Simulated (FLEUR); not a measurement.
# EuS: which magnetic order is lowest, part 2 of 3

A self-consistent run ends on one state, which hangs on the start. Several orders of EuS are started in FLEUR and their energies compared.

FLEUR MaX-R8.1; PBEsol with U = 6.7 eV, J = 0.7 eV on Eu f; all-electron FLAPW, Dirac cores, scalar-relativistic bands.

So far, largest spin moment in the muffin-tin sphere (μB): step 2 (start 1: ferro +) 6.94.

The database entry behind the starting cell differs from later determinations by our own check (0.1 to 0.3 % short, probably kX units), so it need not match the best structure at ambient conditions.

## (3) Order 2, typed as antiferro q=(0,1/2,1/2) +-

Another pattern of signs weighs the neighbour shells otherwise.

This order needs a doubled cell of 4 atoms. The mesh is halved along the doubled vector, so that both cells sample the same points. The k list default-1 (kpts.xml, not shown) is a Γ-centred 6×3×6 mesh.

inp.xml reads:

```
<?xml version="1.0" encoding="UTF-8" standalone="no"?>
<fleurInput fleurInputVersion="0.39">
   <comment>
      EuS
   </comment>
   <calculationSetup>
      <cutoffs Kmax="3.6" Gmax="10.8" GmaxXC="10.8" numbands="0"/>
      <scfLoop itmax="130" minDistance="0.0001" maxIterBroyd="15" imix="Anderson" alpha="0.05" precondParam="0.0" spinf="2.0" sdNocoIR="T"/>
      <coreElectrons ctail="T" frcor="F" kcrel="0" coretail_lmax="0"/>
      <xcFunctional name="PBEs" relativisticCorrections="F"/>
      <magnetism jspins="2"/>
      <soc l_soc="F" theta="0.0" phi="0.0" spav="F"/>
      <expertModes spex="0" secvar="F"/>
      <geometryOptimization l_f="F" forcealpha="1.0" forcemix="BFGS" epsdisp="0.00001" epsforce="0.00001"/>
      <ldaU l_linMix="F" mixParam="0.05" spinf="1.0"/>
   </calculationSetup>
   <cell>
      <bzIntegration valenceElectrons="46.0" mode="hist" fermiSmearingEnergy="0.00110248">
         <kPointListSelection listName="default-1"/>
         <xi:include xmlns:xi="http://www.w3.org/2001/XInclude" href="kpts.xml"> </xi:include>
      </bzIntegration>
      <xi:include xmlns:xi="http://www.w3.org/2001/XInclude" href="sym.xml"> </xi:include>
      <bulkLattice scale="1.0">
         <bravaisMatrix>
            <row-1>    0.0000000000000000     5.6285492621210995     5.6285492621210995</row-1>
            <row-2>   11.2570985242421990     0.0000000000000000    11.2570985242421990</row-2>
            <row-3>   11.2570985242421990     5.6285492621210995     5.6285492621210995</row-3>
         </bravaisMatrix>
      </bulkLattice>
   </cell>
   <atomSpecies>
      <species name="Europium (7.000" element="Eu" atomicNumber="63">
         <mtSphere radius="2.8" gridPoints="925" logIncrement="0.014"/>
         <atomicCutoffs lmax="10" lnonsphr="8"/>
         <electronConfig flipSpins="F">
            <coreConfig>(1s1/2) (2s1/2) (2p1/2) (2p3/2) (3s1/2) (3p1/2) (3p3/2) (4s1/2) (3d3/2) (3d5/2) (4p1/2) (4p3/2) (4d3/2) (4d5/2)</coreConfig>
            <valenceConfig>(5s1/2) (5p1/2) (5p3/2) (6s1/2) (4f5/2) (4f7/2)</valenceConfig>
            <stateOccupation state="(4f5/2)" spinUp="3.0" spinDown="0.0"/>
            <stateOccupation state="(4f7/2)" spinUp="4.0" spinDown="0.0"/>
         </electronConfig>
         <energyParameters s="6" p="6" d="5" f="4"/>
         <ldaU l="3" U="6.7" J="0.7" l_amf="F"/>
         <lo type="SCLO" l="0" n="5" eDeriv="0"/>
         <lo type="SCLO" l="1" n="5" eDeriv="0"/>
      </species>
      <species name="Europium (-7.000" element="Eu" atomicNumber="63">
         <mtSphere radius="2.8" gridPoints="925" logIncrement="0.014"/>
         <atomicCutoffs lmax="10" lnonsphr="8"/>
         <electronConfig flipSpins="F">
            <coreConfig>(1s1/2) (2s1/2) (2p1/2) (2p3/2) (3s1/2) (3p1/2) (3p3/2) (4s1/2) (3d3/2) (3d5/2) (4p1/2) (4p3/2) (4d3/2) (4d5/2)</coreConfig>
            <valenceConfig>(5s1/2) (5p1/2) (5p3/2) (6s1/2) (4f5/2) (4f7/2)</valenceConfig>
            <stateOccupation state="(4f5/2)" spinUp="0.0" spinDown="3.0"/>
            <stateOccupation state="(4f7/2)" spinUp="0.0" spinDown="4.0"/>
         </electronConfig>
         <energyParameters s="6" p="6" d="5" f="4"/>
         <ldaU l="3" U="6.7" J="0.7" l_amf="F"/>
         <lo type="SCLO" l="0" n="5" eDeriv="0"/>
         <lo type="SCLO" l="1" n="5" eDeriv="0"/>
      </species>
      <species name="Sulfur (S)" element="S" atomicNumber="16">
         <mtSphere radius="2.17" gridPoints="717" logIncrement="0.016"/>
         <atomicCutoffs lmax="8" lnonsphr="6"/>
         <electronConfig flipSpins="F">
            <coreConfig>(1s1/2) (2s1/2) (2p1/2) (2p3/2)</coreConfig>
            <valenceConfig>(3s1/2) (3p1/2) (3p3/2)</valenceConfig>
            <stateOccupation state="(3p1/2)" spinUp="0.666667" spinDown="0.666667"/>
            <stateOccupation state="(3p3/2)" spinUp="1.333333" spinDown="1.333333"/>
         </electronConfig>
         <energyParameters s="3" p="3" d="3" f="4"/>
      </species>
   </atomSpecies>
   <atomGroups>
      <atomGroup species="Europium (7.000">
         <relPos label="                   1">.0000000000 .0000000000 .0000000000</relPos>
         <force calculate="T" relaxXYZ="TTT"/>
      </atomGroup>
      <atomGroup species="Europium (-7.000">
         <relPos label="                   2">.0000000000 1.000/2.000 .0000000000</relPos>
         <force calculate="T" relaxXYZ="TTT"/>
      </atomGroup>
      <atomGroup species="Sulfur (S)">
         <relPos label="                   3">1.000/2.000 .0000000000 1.000/2.000</relPos>
         <force calculate="T" relaxXYZ="TTT"/>
      </atomGroup>
      <atomGroup species="Sulfur (S)">
         <relPos label="                   4">1.000/2.000 1.000/2.000 1.000/2.000</relPos>
         <force calculate="T" relaxXYZ="TTT"/>
      </atomGroup>
   </atomGroups>
   <output dos="F" band="F" slice="F">
      <bandDOS minEnergy="-.5*Htr" maxEnergy="0.5*Htr" sigma="0.015" storeEVData="T"/>
      <plotting iplot="0" polar="F">
         <plot TwoD="T" vec1="  1.0  0.0  0.0" vec2="  0.0  1.0  0.0" vec3="  0.0  0.0  1.0" zero="  0.0  0.0  0.0" file="plot"/>
      </plotting>
      <moessbauerParams electricFieldGradient="F" isomerShift="F" coreHyperfine="F" valenceHyperfine="F"/>
   </output>
</fleurInput>
```

crystal.txt reads:

```
EuS
&input film=F cartesian=F /
0.00000000000  2.97850000000  2.97850000000
5.95700000000  0.00000000000  5.95700000000
5.95700000000  2.97850000000  2.97850000000
1.8897261246
1.0 1.0 1.0

4
63 0.00000000000  0.00000000000  0.00000000000 : 7.000
63 0.00000000000  0.50000000000  0.00000000000 : -7.000
16 0.50000000000  0.00000000000  0.50000000000
16 0.50000000000  0.50000000000  0.50000000000

&kpt div1=6 div2=3 div3=6 gamma=T /
```

Run with:

```bash
$ OMP_NUM_THREADS=1 inpgen -f crystal.txt > inpgen.log  # inp.xml is then edited as shown
$ OMP_NUM_THREADS=1 mpirun -n 4 fleur_MPI > fleur.log
```

What it wrote:

```text
[banner, memory and clock lines left out]
Welcome to FLEUR        (www.flapw.de)
      MaX-Release 8.1          (www.max-centre.eu)

 ========== k-point set info ==========
 Selected k-point list: default-1
 k-point list type: mesh
 0 x 0 x 0
 Number of k points: 36

 ------------Calculation Setup---------------------------
 Number of PE/node        :            4
 Number of OMP-threads    :            1
 k-points in parallel     :            4
 pe's per k-point         :            1
 No of k-point loops      :            9
 Eigenvalue solver        :       lapack
 Number of basis functions:          601
 Approximate size of matrices (H+S) per k-point:         0.005 GB
 Iteration:     1   Distance:       6.37094861 me/bohr^3
 Iteration:     2   Distance:       5.64936286 me/bohr^3
 Iteration:     3   Distance:       2.82200804 me/bohr^3
 Iteration:     4   Distance:       2.08941918 me/bohr^3
 Iteration:     5   Distance:       1.40457916 me/bohr^3
 Iteration:     6   Distance:       0.29597950 me/bohr^3
 Iteration:     7   Distance:       0.25675511 me/bohr^3
 Iteration:     8   Distance:       0.03563281 me/bohr^3
 Iteration:     9   Distance:       0.02263967 me/bohr^3
 Iteration:    10   Distance:       0.00607832 me/bohr^3
 Iteration:    11   Distance:       0.00224781 me/bohr^3
 Iteration:    12   Distance:       0.00082658 me/bohr^3
 Iteration:    13   Distance:       0.00018325 me/bohr^3
 Iteration:    14   Distance:       0.00016661 me/bohr^3
 Iteration:    15   Distance:       0.00002823 me/bohr^3

 ********************************************************************
 Run finished successfully
 Stop message:
   all done
 ********************************************************************

--- out.xml (last complete iteration) ---
<iteration numberForCurrentRun="   15" overallNumber="   15">
         [... left out ...]
         <bandgap value="0.9588348016" units="eV"/>
         <sumValenceSingleParticleEnergies value="-5.9040315018" units="Htr"/>
         <FermiEnergy value="0.2189479761" units="Htr"/>
         <valenceDensity>
            <mtCharges spin="1">
               <mtCharge atomType="1" total="11.0474000" s="1.0421497" p="2.9360499" d="0.1801174" f="6.8859809"/>
               <mtCharge atomType="2" total="4.1132229" s="1.0344689" p="2.9073468" d="0.1489111" f="0.0193828"/>
               <mtCharge atomType="3" total="2.2376141" s="0.7492816" p="1.4818377" d="0.0056002" f="0.0007110"/>
               <mtCharge atomType="4" total="2.2158961" s="0.7472089" p="1.4602905" d="0.0072927" f="0.0008761"/>
            </mtCharges>
            <mtCharges spin="2">
               <mtCharge atomType="1" total="4.1132229" s="1.0344689" p="2.9073468" d="0.1489111" f="0.0193828"/>
               <mtCharge atomType="2" total="11.0474000" s="1.0421497" p="2.9360499" d="0.1801174" f="6.8859809"/>
               <mtCharge atomType="3" total="2.2158961" s="0.7472089" p="1.4602905" d="0.0072927" f="0.0008761"/>
               <mtCharge atomType="4" total="2.2376141" s="0.7492816" p="1.4818377" d="0.0056002" f="0.0007110"/>
            </mtCharges>
            <spinDependentCharge spin="1" total="23.0000000" interstitial="3.3858670" mtSpheres="19.6141330"/>
            <spinDependentCharge spin="2" total="23.0000000" interstitial="3.3858670" mtSpheres="19.6141330"/>
            <totalCharge value="46.0000000000"/>
         </valenceDensity>
         [... left out ...]
         <magneticMomentsInMTSpheres units="muBohr">
            <globalMagMoment atomType="1" vec="0.00000   0.00000   6.93418"/>
            <localMagMoment atomType="1" vec="0.00000   0.00000   6.93418"/>
            <globalMagMoment atomType="2" vec="0.00000   0.00000  -6.93418"/>
            <localMagMoment atomType="2" vec="0.00000   0.00000  -6.93418"/>
            <globalMagMoment atomType="3" vec="0.00000   0.00000   0.02172"/>
            <localMagMoment atomType="3" vec="0.00000   0.00000   0.02172"/>
            <globalMagMoment atomType="4" vec="0.00000   0.00000  -0.02172"/>
            <localMagMoment atomType="4" vec="0.00000   0.00000  -0.02172"/>
         </magneticMomentsInMTSpheres>
         [... left out ...]
         <totalEnergy value="   -22494.8811655758" units="Htr">
            <sumOfEigenvalues value="   -13788.7408228796">
               <coreElectrons value="-13782.8367913778"/>
               <valenceElectrons value="-5.9040315018"/>
            </sumOfEigenvalues>
            <densityCoulombPotentialIntegral value="-37483.2945481871"/>
            <densityEffectivePotentialIntegral value="-38180.3123442814"/>
            <chargeDenXCDenIntegral value="-529.9909253277"/>
            <FockExchangeEnergyValence value="0.0000000000"/>
            <FockExchangeEnergyCore value="0.0000000000"/>
         [... left out ...]
            <dftUCorrection value="-1.4936171033"/>
            <tkbTimesEntropy value="0.0000000000"/>
            <freeEnergy value="-22494.8811655758"/>
            <extrapolationTo0K value="-22494.8811655758"/>
         </totalEnergy>
         [... left out ...]
         <ldaUDensityMatrixConvergence>
            <distance spin="1" distance="0.000000"/>
            <distance spin="2" distance="0.000000"/>
         </ldaUDensityMatrixConvergence>
         <densityConvergence units="me/bohr^3">
            <chargeDensity spin="1" distance="0.0000173938"/>
            <chargeDensity spin="2" distance="0.0000173939"/>
            <overallChargeDensity distance="0.0000282271"/>
            <spinDensity distance="0.0000203327"/>
         </densityConvergence>
      </iteration>
```

Elapsed: 45 s, on 4 MPI ranks of Intel Xeon 6975P-C (Granite Rapids), shared host; peak memory 0.49 GiB.

Spin moment in the muffin-tin sphere by atom:

```csv
atom,spin moment in the muffin-tin sphere (μB)
Eu1,6.93
Eu2,-6.93
S3,0.02
S4,-0.02
```

Read from the output:

```yaml
free_energy: -612116.9000 eV
program_s_band_gap_on_this_mesh_in_a_metal_only_a_level_spacing: 0.9588 eV
magnetization: 0 μB
final_state: antiferromagnetic
```

It lies 6.25 meV a seeded atom over the first start, and its largest moment is 6.93 μB against 6.94 μB.

## (4) Order 3, typed as antiferro q=(0,0,1/2) +-

Another pattern of signs weighs the neighbour shells otherwise.

The cell is doubled to 4 atoms to hold this order. The mesh is halved along the doubled vector, so that both cells sample the same points. The k list default-1 (kpts.xml, not shown) is a Γ-centred 6×6×3 mesh.

inp.xml, as its differences from that of step 3:

```diff
@@ -25,4 +25,4 @@
             <row-1>    0.0000000000000000     5.6285492621210995     5.6285492621210995</row-1>
-            <row-2>   11.2570985242421990     0.0000000000000000    11.2570985242421990</row-2>
-            <row-3>   11.2570985242421990     5.6285492621210995     5.6285492621210995</row-3>
+            <row-2>    5.6285492621210995     0.0000000000000000     5.6285492621210995</row-2>
+            <row-3>   11.2570985242421990    11.2570985242421990     0.0000000000000000</row-3>
          </bravaisMatrix>
@@ -77,3 +77,3 @@
       <atomGroup species="Europium (-7.000">
-         <relPos label="                   2">.0000000000 1.000/2.000 .0000000000</relPos>
+         <relPos label="                   2">.0000000000 .0000000000 1.000/2.000</relPos>
          <force calculate="T" relaxXYZ="TTT"/>
@@ -81,7 +81,4 @@
       <atomGroup species="Sulfur (S)">
-         <relPos label="                   3">1.000/2.000 .0000000000 1.000/2.000</relPos>
-         <force calculate="T" relaxXYZ="TTT"/>
-      </atomGroup>
-      <atomGroup species="Sulfur (S)">
-         <relPos label="                   4">1.000/2.000 1.000/2.000 1.000/2.000</relPos>
+         <relPos label="                   3">1.000/2.000 1.000/2.000 1.000/4.000</relPos>
+         <relPos label="                   4">1.000/2.000 1.000/2.000 -1.000/4.000</relPos>
          <force calculate="T" relaxXYZ="TTT"/>
```

crystal.txt reads:

```
EuS
&input film=F cartesian=F /
0.00000000000  2.97850000000  2.97850000000
2.97850000000  0.00000000000  2.97850000000
5.95700000000  5.95700000000  0.00000000000
1.8897261246
1.0 1.0 1.0

4
63 0.00000000000  0.00000000000  0.00000000000 : 7.000
63 0.00000000000  0.00000000000  0.50000000000 : -7.000
16 0.50000000000  0.50000000000  0.25000000000
16 0.50000000000  0.50000000000  0.75000000000

&kpt div1=6 div2=6 div3=3 gamma=T /
```

What it wrote:

```text
[banner, memory and clock lines left out]
Welcome to FLEUR        (www.flapw.de)
      MaX-Release 8.1          (www.max-centre.eu)

 ========== k-point set info ==========
 Selected k-point list: default-1
 k-point list type: mesh
 0 x 0 x 0
 Number of k points: 36

 [... set-up left out ...]
 Iteration:     1   Distance:       6.36472621 me/bohr^3
 Iteration:     2   Distance:       5.64489809 me/bohr^3
 Iteration:     3   Distance:       2.81877725 me/bohr^3
 Iteration:     4   Distance:       2.07785162 me/bohr^3
 Iteration:     5   Distance:       1.39992047 me/bohr^3
[...]
[... left out ...]
            <freeEnergy value="-22494.8814396652"/>
            <extrapolationTo0K value="-22494.8814396652"/>
         </totalEnergy>
         [... left out ...]
         <ldaUDensityMatrixConvergence>
            <distance spin="1" distance="0.000000"/>
            <distance spin="2" distance="0.000000"/>
         </ldaUDensityMatrixConvergence>
         <densityConvergence units="me/bohr^3">
            <chargeDensity spin="1" distance="0.0000165999"/>
            <chargeDensity spin="2" distance="0.0000166272"/>
            <overallChargeDensity distance="0.0000262516"/>
            <spinDensity distance="0.0000203689"/>
         </densityConvergence>
      </iteration>
```

Wall time 38 s (4 MPI ranks); peak memory 0.47 GiB.

Spin moment in the muffin-tin sphere by atom:

```csv
atom,spin moment in the muffin-tin sphere (μB)
Eu1,6.94
Eu2,-6.94
S3,0.00
S4,0.00
```

Read from the output:

| Quantity | Value |
| --- | --- |
| free energy | -612116.9074 eV |
| program's band gap on this mesh (in a metal only a level spacing) | 1.056 eV |
| magnetization | 0 μB |
| final state | antiferromagnetic |

It lies 2.52 meV a seeded atom over the first start, and its largest moment is 6.94 μB against 6.94 μB.

## (5) The states side by side

Free energies are divided by the number of seeded atoms, so that cells of unlike size compare. Wavevectors q in the names are fractions of the primitive cell's reciprocal vectors.

Orders:

```csv
start,final state,typed order kept,energy over the lowest (meV a seeded atom),largest sphere moment (μB),net moment (μB a primitive cell),mesh matched,CPU time (s)
ferro +,"ferromagnetic, with opposed induced moments",yes,0,6.939,7,yes,40.03
"antiferro q=(0,1/2,1/2) +-",antiferromagnetic,yes,6.248,6.934,0,yes,178.4
"antiferro q=(0,0,1/2) +-",antiferromagnetic,yes,2.519,6.944,0,yes,151.9
```

(Continued in part 3 of 3.)

[Logs and program files are shortened in this print: banners, set-up blocks, solver, clock and traceback lines can be left out without a mark of their own.]

[Logs are printed without paths, hosts, clocks, repeated set-up lines and the standing remarks that a program may print on its own settings, such as how far it seeks lower states.]

[Hosts, paths, dates, database ids (printed as entryN), source tags and the programs' standing remarks are cut or masked in the printed files.]

[Where a cell is said to come from a database of computed structures, the database is the Materials Project.]
